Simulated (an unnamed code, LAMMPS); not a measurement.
## Liquid Zn38Se23S15 at 2640 K (76 atoms): cheaper and dearer calculations compared

One fixed geometry of liquid Zn38Se23S15 at 2640 K (76 atoms) is solved on a ladder of settings. A setting counts as converged where the r.m.s. difference of forces stays under 1 % of the r.m.s. force.

Calculated with the unnamed code; Kohn-Sham DFT, PBE, PAW (set soft_2), plane waves.

**1. Set-up**

The cell holds 76 atoms: 38 Zn, 23 Se and 15 S. Cell: a = 11.922 Å, b = 11.922 Å, c = 11.922 Å, α = 90.0°, β = 90.0°, γ = 90.0°. 76 atoms (38 Zn, 23 Se, 15 S) placed at random at 4.69 g/cm³, melted at 2640 K for 10 ps at fixed volume with the Stillinger-Weber II-VI potential (Zhou et al., Phys. Rev. B 88, 085309 (2013)). Snapshot at the end of a hold of 5 ps at 2640 K and fixed volume.

Limits known from the start: The starting topology of bonds comes from the classical model, and needn't be the one that DFT or experiment would give. Only the Γ point is sampled in the main run, in a cell whose shortest periodic width is 12 Å.

**2. Making the structure**

A classical potential makes the cell.

This step: classical MD, Stillinger-Weber II-VI potential (Zhou et al., Phys. Rev. B 88, 085309 (2013)) (LAMMPS 22 Jul 2025 - Update 4).

Input file in.lmp:

```
# melt-quench of Zn38Se23S15
units metal
atom_style atomic
boundary p p p
region box block 0 11.9218 0 11.9218 0 11.9218
create_box 3 box
mass 1 65.3800   # Zn
mass 2 78.9710   # Se
mass 3 32.0600   # S
create_atoms 1 random 38 259206 NULL overlap 2.03 maxtry 2000
create_atoms 2 random 23 259213 NULL overlap 2.03 maxtry 2000
create_atoms 3 random 15 259220 NULL overlap 2.03 maxtry 2000
pair_style sw
pair_coeff * * CdTeZnSeHgS0.sw Zn Se S
neigh_modify delay 0 every 1 check yes
thermo_style custom step time temp pe press density
thermo_modify norm yes
timestep 0.001
thermo 100
min_style cg
minimize 1e-4 1e-4 200 2000
reset_timestep 0
velocity all create 2640 259207 mom yes dist gaussian
fix lim all nve/limit 0.05
fix lan all langevin 2640 2640 0.1 259208 zero yes
thermo 500
run 1000 post no
unfix lim
unfix lan
thermo 1666
fix md all nvt temp 2640 2640 0.1
run 10000 post no
unfix md
compute msd all msd com yes
thermo 1250
fix md all nvt temp 2640 2640 0.1
run 5000 post no
print "== T2640: mean square displacement over the hold $(c_msd[4]:%.2f) A^2"
unfix md
uncompute msd
write_dump all custom T2640.dump id type xs ys zs modify sort id
```

Run with:

```bash
lmp -in in.lmp -log none -nocite
```

Numbers of over 12 decimals in the logs are rounded to 6 here.

Output:

```text
LAMMPS (22 Jul 2025 - Update 4)
Created orthogonal box = (0 0 0) to (11.9218 11.9218 11.9218)
Created 38 atoms
Created 23 atoms
Created 15 atoms
   Step          Time           Temp          PotEng         Press         Density
         0   0              0              0.87228655     613186.15      4.6860124
       100   0.1            0             -2.2801611      16846.774      4.6860124
       128   0.128          0             -2.2982593      16914.251      4.6860124
Minimization stats:
  Stopping criterion = energy tolerance
  Energy initial, next-to-last, final =
     0.872286550930809  -2.29805772909553  -2.29825932244022
  Force two-norm initial, final = 139.98394 0.51306013
  Iterations, force evaluations = 128 205
   Step          Time           Temp          PotEng         Press         Density
         0   0              2640          -2.2982593      33047.559      4.6860124
[... 4 lines left out ...]
      1000   1              3272.5115     -1.912296       54226.536      4.6860124
      1666   1.666          3209.463      -1.9338352      57313.518      4.6860124
      3332   3.332          2398.5245     -1.8817343      68982.897      4.6860124
      4998   4.998          2539.7055     -1.928144       27044.444      4.6860124
      6664   6.664          2410.7163     -1.9513173      33482.616      4.6860124
      8330   8.33           2955.0323     -1.9439144      16847.624      4.6860124
[... 2 lines left out ...]
   Step          Time           Temp          PotEng         Press         Density
[... 2 lines left out ...]
     12500   12.5           2700.798      -1.9158078      33332.68       4.6860124
     13750   13.75          2483.0611     -1.9696939      27269.299      4.6860124
     15000   15             2535.8179     -1.9126381      29902.669      4.6860124
     16000   16             2744.4388     -1.9120839      40019.754      4.6860124
== T2640: mean square displacement over the hold 32.84 A^2
```

**3. Plane-wave single point**

The first run fixes the reference, at a cutoff of 420 eV.

Input file input.yaml:

```yaml
crystal:
  lattice:
    - [11.9218, 0.0, 0.0]
    - [0.0, 11.9218, 0.0]
    - [0.0, 0.0, 11.9218]
  atoms:
    - { symbol: Zn, position: [0.68657, 0.15126, 0.16887] }
    - { symbol: Zn, position: [0.80962, 0.41777, 0.32301] }
    - { symbol: Zn, position: [0.9901, 0.76741, 0.50168] }
    - { symbol: Zn, position: [0.08229, 0.72434, 0.04691] }
    - { symbol: Zn, position: [0.3279, 0.16563, 0.43096] }
    - { symbol: Zn, position: [0.57381, 0.09199, 0.75814] }
    - { symbol: Zn, position: [0.18376, 0.41208, 0.64076] }
    - { symbol: Zn, position: [0.24658, 0.51317, 0.08361] }
    - { symbol: Zn, position: [0.12726, 0.44007, 0.35208] }
    - { symbol: Zn, position: [0.70378, 0.68856, 0.24944] }
    - { symbol: Zn, position: [0.02878, 0.00709, 0.71449] }
    - { symbol: Zn, position: [0.27128, 0.84192, 0.6441] }
    - { symbol: Zn, position: [0.40687, 0.46026, 0.68369] }
    - { symbol: Zn, position: [0.82291, 0.56319, 0.11999] }
    - { symbol: Zn, position: [0.50133, 0.76473, 0.45692] }
    - { symbol: Zn, position: [0.39545, 0.83032, 0.83634] }
    - { symbol: Zn, position: [0.91072, 0.47251, 0.81818] }
    - { symbol: Zn, position: [0.59995, 0.82779, 0.98775] }
    - { symbol: Zn, position: [0.76494, 0.00246, 0.04567] }
    - { symbol: Zn, position: [0.33239, 0.26501, 0.87537] }
    - { symbol: Zn, position: [0.48932, 0.32854, 0.55161] }
    - { symbol: Zn, position: [0.48709, 0.04631, 0.54651] }
    - { symbol: Zn, position: [0.85548, 0.80248, 0.89689] }
    - { symbol: Zn, position: [0.82838, 0.6172, 0.5349] }
    - { symbol: Zn, position: [0.56895, 0.39274, 0.23881] }
    - { symbol: Zn, position: [0.89356, 0.17267, 0.51972] }
    - { symbol: Zn, position: [0.72949, 0.99141, 0.35476] }
    - { symbol: Zn, position: [0.41636, 0.84794, 0.23492] }
    - { symbol: Zn, position: [0.27962, 0.66108, 0.91287] }
    - { symbol: Zn, position: [0.06283, 0.41341, 0.90755] }
    - { symbol: Zn, position: [0.06377, 0.7263, 0.25643] }
    - { symbol: Zn, position: [0.08443, 0.6356, 0.68744] }
    - { symbol: Zn, position: [0.74085, 0.87362, 0.6615] }
    - { symbol: Zn, position: [0.12265, 0.04418, 0.37297] }
    - { symbol: Zn, position: [0.72031, 0.39467, 0.90689] }
    - { symbol: Zn, position: [0.14534, 0.98784, 0.98884] }
    - { symbol: Zn, position: [0.32237, 0.20937, 0.16212] }
    - { symbol: Zn, position: [0.00614, 0.33828, 0.14466] }
    - { symbol: Se, position: [0.56357, 0.19314, 0.36122] }
    - { symbol: Se, position: [0.43935, 0.69302, 0.6509] }
    - { symbol: Se, position: [0.94431, 0.53644, 0.3645] }
    - { symbol: Se, position: [0.68197, 0.6409, 0.7094] }
    - { symbol: Se, position: [0.54201, 0.44539, 0.83147] }
    - { symbol: Se, position: [0.23156, 0.99942, 0.78898] }
    - { symbol: Se, position: [0.47095, 0.65894, 0.19611] }
    - { symbol: Se, position: [0.16885, 0.20692, 0.9965] }
    - { symbol: Se, position: [0.18426, 0.89776, 0.22896] }
    - { symbol: Se, position: [0.66421, 0.41037, 0.52974] }
    - { symbol: Se, position: [0.48781, 0.64052, 0.95693] }
    - { symbol: Se, position: [0.13855, 0.15573, 0.56407] }
    - { symbol: Se, position: [0.87494, 0.08288, 0.86944] }
    - { symbol: Se, position: [0.39243, 0.96505, 0.06717] }
    - { symbol: Se, position: [0.30435, 0.39114, 0.47917] }
    - { symbol: Se, position: [0.89888, 0.82376, 0.11152] }
    - { symbol: Se, position: [0.81047, 0.25164, 0.67932] }
    - { symbol: Se, position: [0.52044, 0.17327, 0.96168] }
    - { symbol: Se, position: [0.39273, 0.36901, 0.10913] }
    - { symbol: Se, position: [0.98497, 0.0693, 0.15779] }
    - { symbol: Se, position: [0.95736, 0.50047, 0.65386] }
    - { symbol: Se, position: [0.25592, 0.61252, 0.29887] }
    - { symbol: Se, position: [0.94095, 0.94352, 0.40859] }
    - { symbol: S, position: [0.26563, 0.45967, 0.84298] }
    - { symbol: S, position: [0.70336, 0.39952, 0.12231] }
    - { symbol: S, position: [0.61979, 0.59027, 0.39984] }
    - { symbol: S, position: [0.13933, 0.25032, 0.29493] }
    - { symbol: S, position: [0.04469, 0.54475, 0.10882] }
    - { symbol: S, position: [0.62775, 0.90365, 0.19288] }
    - { symbol: S, position: [0.89683, 0.26678, 0.97394] }
    - { symbol: S, position: [0.8873, 0.21496, 0.30075] }
    - { symbol: S, position: [0.34032, 0.92495, 0.41963] }
    - { symbol: S, position: [0.93271, 0.81854, 0.70323] }
    - { symbol: S, position: [0.4002, 0.21278, 0.70644] }
    - { symbol: S, position: [0.68518, 0.94309, 0.83674] }
    - { symbol: S, position: [0.62629, 0.91193, 0.49647] }
    - { symbol: S, position: [0.18825, 0.71984, 0.53063] }
    - { symbol: S, position: [0.81184, 0.6256, 0.92833] }
kpoints:
  mp_grid: { grid: [1, 1, 1] }
hamiltonian:
  xc: pbe
scf:
  occupations: { method: fermi_dirac, width: 0.05 }
output:
  forces: true
  stress: true
  populations: true
  dos:
    method: { smearing: { sigma: 0.15 } }
    de: 0.1
    projected: { site_lists: { S: [S], Se: [Se], Zn: [Zn] } }
  eigenvalues: true
  write_density: true
  write_potential: true
  volumetric_format: npy
```

Run with:

```bash
dft run input.yaml --threads 4 --pin off --max-ram 15872MiB --backend cpu --events-out ev --progress --plain --runs-dir out
```

Output:

```text
Engine: dft, aarch64-unknown-linux-gnu
Pseudopotentials: kind: paw
Pseudopotential: Zn, paw, valence charge 12, recommended cutoff 420 eV (normal), Zn.paw
Pseudopotential: Se, paw, valence charge 16, recommended cutoff 420 eV (normal), Se.paw
Pseudopotential: S, paw, valence charge 6, recommended cutoff 420 eV (normal), S.paw
[... 5 lines on functional and potentials left out ...]
Crystal: 76 atoms, lattice volume = 1694.437 Å³
Basis set: ecut = 420 eV, 33059 PW (Γ), exchange–correlation on 160×160×160 points (8 copies of the dense FFT grid, shifted against one another)
Bands: 549, of which v1, the nominal top of the filled ones, is band 457 counted from 1 (456 counted from 0)
Symmetry: 1 space group operations
Space group: P1 (ITA 1), of the structure as read, at distance tolerance 1.2e-4 Å
k-points: 1
[... 7 lines on functional and potentials left out ...]
Initial density: superposition of atomic densities (neutral atoms: chi_scale 0, normalization atom), corrected by the library's trained network
Initial wavefunctions: pseudopotential atomic-orbital guess
Functional: x = pbe(κ = 0.804, μ = 0.219515), c = pbe(β = 0.066725)
SCF iter   1: F=—  HF=-265443.082609 eV  |F-HF|=—  |Δ(HF+E_count)|=         —  Δρ=3.99e-3  dr2=8.14e-1  ethr=1.77e-3  ⟨swp⟩=6.0  Hψ=2194  notcnv=0  defer=11
preconditioner: auto → LDOS  [metal: Δε(μ)=0.105 eV  Ē_g=9.687 eV  σ=0.050 eV  W_gap=0.48  n_scr=436 (ndim 8)  ℏωp=23.6 eV  f_vac=0.048  D(μ)=30.94/eV (n_scr^D=170)  β→1.0]
SCF iter   2: F=—  HF=-265443.006488 eV  |F-HF|=—  |Δ(HF+E_count)|=   7.61e-2  Δρ=2.17e-3  dr2=1.67e-1  ethr=8.90e-5  ⟨swp⟩=2.0  Hψ=968  notcnv=0  defer=64
SCF iter   3: F=—  HF=-265442.981527 eV  |F-HF|=—  |Δ(HF+E_count)|=   2.50e-2  Δρ=9.22e-4  dr2=3.01e-2  ethr=1.83e-5  ⟨swp⟩=2.0  Hψ=854  notcnv=0  defer=64
SCF iter   4: F=—  HF=-265442.976791 eV  |F-HF|=—  |Δ(HF+E_count)|=   4.74e-3  Δρ=5.20e-4  dr2=5.53e-3  ethr=3.29e-6  ⟨swp⟩=2.0  Hψ=789  notcnv=0  defer=64
SCF iter   5: F=—  HF=-265442.975556 eV  |F-HF|=—  |Δ(HF+E_count)|=   1.23e-3  Δρ=1.84e-4  dr2=1.21e-3  ethr=6.05e-7  ⟨swp⟩=2.0  Hψ=789  notcnv=0  defer=64
SCF iter   6: F=—  HF=-265442.975418 eV  |F-HF|=—  |Δ(HF+E_count)|=   1.38e-4  Δρ=8.43e-5  dr2=3.07e-4  ethr=1.32e-7  ⟨swp⟩=2.0  Hψ=787  notcnv=0  defer=64
SCF iter   7: F=—  HF=-265442.975386 eV  |F-HF|=—  |Δ(HF+E_count)|=   3.17e-5  Δρ=4.75e-5  dr2=7.62e-5  ethr=3.36e-8  ⟨swp⟩=2.0  Hψ=790  notcnv=0  defer=64
SCF iter   8: F=—  HF=-265442.975520 eV  |F-HF|=—  |Δ(HF+E_count)|=   1.34e-4  Δρ=2.45e-5  dr2=1.96e-5  ethr=8.34e-9  ⟨swp⟩=2.0  Hψ=852  notcnv=0  defer=64
SCF iter   9: F=—  HF=-265442.975517 eV  |F-HF|=—  |Δ(HF+E_count)|=   2.36e-6  Δρ=1.09e-5  dr2=4.68e-6  ethr=2.15e-9  ⟨swp⟩=2.0  Hψ=790  notcnv=0  defer=64
SCF iter  10: F=—  HF=-265442.975517 eV  |F-HF|=—  |Δ(HF+E_count)|=   3.23e-7  Δρ=5.51e-6  dr2=1.02e-6  ethr=5.12e-10  ⟨swp⟩=2.0  Hψ=795  notcnv=0  defer=64
SCF iter  11: F=—  HF=-265442.975517 eV  |F-HF|=—  |Δ(HF+E_count)|=   7.99e-8  Δρ=3.16e-6  dr2=2.64e-7  ethr=1.12e-10  ⟨swp⟩=2.0  Hψ=787  notcnv=0  defer=64
SCF iter  12: F=-265442.975517 eV  HF=-265442.975517 eV  |F-HF|=4.73e-8  |Δ(HF+E_count)|=   2.72e-8  Δρ=1.39e-6  dr2=6.52e-8  ethr=1.09e-11  ⟨swp⟩=13.0  Hψ=3862  notcnv=0
SCF 1 converged in 12 iterations: F = -265442.975517 eV  dr2 = 6.52e-8
  greatest PAW one-centre occupation: 1.000 electrons in one spin orbital (limit 2), on the Se atom at site 58 (counted from 0), in its partial waves of l = 2
SCF converged after 12 iterations
Free energy (F): -265442.975517 eV
Harris-Foulkes:  -265442.975517 eV  (|F-HF|=4.73e-8)
Internal energy: -265442.680424 eV  (E = F + TS)
E sigma→0 (E₀):  -265442.827970 eV
Entropy (-TS):   -0.295093 eV (-3.883 meV/atom)
Fermi energy:    6.944603 eV
--- Per-component energies (eV) ---
  E_band       = -9024.863785
  E_kinetic    = 9218.477921
  E_local      = -134016.826850  (includes V_loc(G=0)·N_el)
  E_nonlocal   = 10092.015244
  E_hartree    = 60657.814185
  E_xc         = -9004.958109
  E_vxc        = -5459.675419  (∫ρ·V_xc dr)
  E_paw        = -122450.039262  (= ΣΔE_a)
  E_vpaw       = -10174.458097  (= ΣTr[D̂ρ^β])
  E_aug_tail   = -0.027361  (compensation charges beyond the density's cutoff)
  E_ewald      = -79939.136190
  E_smearing   = -0.295093  (= −TS)
  E_closure    = -0.000000  (closes the sum)
  Σ components = -265442.975517   (vs F -265442.975517, Δ=0.00e0)
--- Forces (eV/Å), atoms counted from 1 ---
  atom   1  Zn    -0.09733732     0.38484576     0.12485133
  atom   2  Zn    -1.64263910    -2.25983338    -0.49599038
  atom   3  Zn     0.23798461     0.18046823     0.10982428
  atom   4  Zn     0.62793125     0.67568723    -1.31618031
  atom   5  Zn     0.00865410     0.05097245     0.08842999
  atom   6  Zn    -0.49629137     0.87034987     0.66849656
  atom   7  Zn    -0.49359075    -0.28188805     0.38130272
  atom   8  Zn     0.08284662     0.24599164     0.95518496
  atom   9  Zn     0.70752315     0.21731685    -0.26191170
  atom  10  Zn    -0.44199615     0.25477272    -0.61349457
  atom  11  Zn     0.27443983    -0.03606803     0.06251568
  atom  12  Zn     0.07154841     0.46868100     0.36078412
  atom  13  Zn    -0.23498295     1.01297482    -0.02197229
  atom  14  Zn    -0.01008207     0.58494774    -0.15068386
[...]
atom  75  S     -1.61339924    -0.61939164     0.72382199
  atom  76  S     -0.43441923    -1.71946793    -0.22800415
  max |Σ_I F_I| component: 4.26e-5 eV/Å
--- Stress (GPa, compression-positive) ---
       -0.911097       1.705001       0.436649
        1.705001      -1.481561      -0.593702
        0.436649      -0.593702      -0.905192
  P = ⅓ Tr σ = -1.0993 GPa (-10.993 kbar)
--- Band table (eV) ---
  k-point 0: bands = ["-41.5319", "-41.5128", "-41.4914", "-41.4259", [... 533 levels ...], "12.3057", "12.3479", "12.4512", "12.4735", "12.5578", "12.6122", "12.6541", "12.7068", "12.7289", "12.8000", "12.8353", "12.8719"]
--- Löwdin populations: 76 sites ---
  site symbol       q [e]
     0     Zn     11.2123
     1     Zn     10.9054
     2     Zn     11.0301
[...]
75      S      6.9512
  spilling = 0.009718 (of n_electrons = 914.000000)
```

The job ended after 52 s (4 threads of Arm Neoverse V1, shared host; peak memory 2.6 GiB).

The run gave:

- free energy: -265442.9755 eV
- free energy per atom: -3492.6707 eV/atom
- SCF cycles: 12
- pressure: -1.099 GPa
- r.m.s. force component: 0.8198 eV/Å
- longest force: 4.608 eV/Å
- Fermi energy: 6.945 eV
- levels partly filled by over 2 per cent: 7
- spilling of the projection: 0.009718

The r.m.s. force component of 0.82 eV/Å and the pressure of -1.1 GPa set the scale for the differences below.

**4. K-mesh 2×2×2**

Large cells are often run on few k-points; this run checks whether the reference had enough.

Edit input.yaml of step 3 so:

```diff
@@ -8,3 +8,3 @@
 kpoints:
-  mp_grid: { grid: [1, 1, 1] }
+  mp_grid: { grid: [2, 2, 2] }
 hamiltonian:
@@ -22,4 +22 @@
   eigenvalues: true
-  write_density: true
-  write_potential: true
-  volumetric_format: npy
```

Output:

```text
[...]
Crystal: 76 atoms, lattice volume = 1694.437 Å³
Basis set: ecut = 420 eV, 33059 PW (Γ), exchange–correlation on 160×160×160 points (8 copies of the dense FFT grid, shifted against one another)
Bands: 549, of which v1, the nominal top of the filled ones, is band 457 counted from 1 (456 counted from 0)
Symmetry: 1 space group operations
[...]
k-points: 8
[...]
SCF iter   1: F=—  HF=-265443.408321 eV  |F-HF|=—  |Δ(HF+E_count)|=         —  Δρ=3.52e-3  dr2=9.13e-1  ethr=1.77e-3  ⟨swp⟩=6.0  Hψ=17566  notcnv=0  defer=104
[...]
SCF iter  10: F=—  HF=-265443.319526 eV  |F-HF|=—  |Δ(HF+E_count)|=   1.38e-7  Δρ=3.05e-6  dr2=3.69e-7  ethr=2.25e-10  ⟨swp⟩=2.0  Hψ=6153  notcnv=0  defer=525
SCF iter  11: F=-265443.319526 eV  HF=-265443.319526 eV  |F-HF|=7.05e-8  |Δ(HF+E_count)|=   2.72e-8  Δρ=1.73e-6  dr2=8.03e-8  ethr=1.09e-11  ⟨swp⟩=10.0  Hψ=19884  notcnv=0
SCF 1 converged in 11 iterations: F = -265443.319526 eV  dr2 = 8.03e-8
[...]
SCF converged after 11 iterations
Free energy (F): -265443.319526 eV
[...]
Internal energy: -265443.054595 eV  (E = F + TS)
E sigma→0 (E₀):  -265443.187061 eV
Entropy (-TS):   -0.264931 eV (-3.486 meV/atom)
Fermi energy:    6.972341 eV
[...]
Σ components = -265443.319526   (vs F -265443.319526, Δ=0.00e0)
--- Forces (eV/Å), atoms counted from 1 ---
  atom   1  Zn    -0.09152602     0.42606685     0.03742736
  atom   2  Zn    -1.68372070    -2.36129914    -0.47281068
  atom   3  Zn     0.36712543     0.33025162     0.09597745
  atom   4  Zn     0.60353868     0.69569020    -1.19542457
[...]
atom  76  S     -0.32507390    -1.72627004    -0.21284277
  max |Σ_I F_I| component: 5.95e-5 eV/Å
--- Stress (GPa, compression-positive) ---
       -1.234761       1.593150       0.563349
        1.593150      -1.549965      -0.494853
        0.563349      -0.494853      -1.030950
  P = ⅓ Tr σ = -1.2719 GPa (-12.719 kbar)
--- Band table (eV; the first three rows and the last of 8) ---
[...]
--- Löwdin populations: 76 sites ---
  site symbol       q [e]
     0     Zn     11.2026
     1     Zn     10.8968
     2     Zn     11.0150
[...]
75      S      6.9460
  spilling = 0.009759 (of n_electrons = 914.000000)
```

The job ended after 8.1 min (4 threads; peak memory 11 GiB; 32 min of CPU time).

The program notes that it cut back its work space to fit the memory limit.

Forces differ from the reference by 97 meV/Å r.m.s., 12 % of their size, far over a tolerance of 1 %; the energy by -4.5 meV/atom and the pressure by -0.17 GPa. It took 8.1 min and 11 cycles; the reference's time can't be set against it, since the two runs asked for unlike analyses. This is the tighter run, so the reference isn't converged in this setting (nor is this run shown to be).

[end of part 1 of 3]

[Logs are printed without paths, hosts, clocks, repeated set-up lines and the standing remarks that a program may print on its own settings, such as how far it seeks lower states.]

[Hosts, paths, dates, database ids (printed as entryN), source tags and the programs' standing remarks are cut or masked in the printed files.]
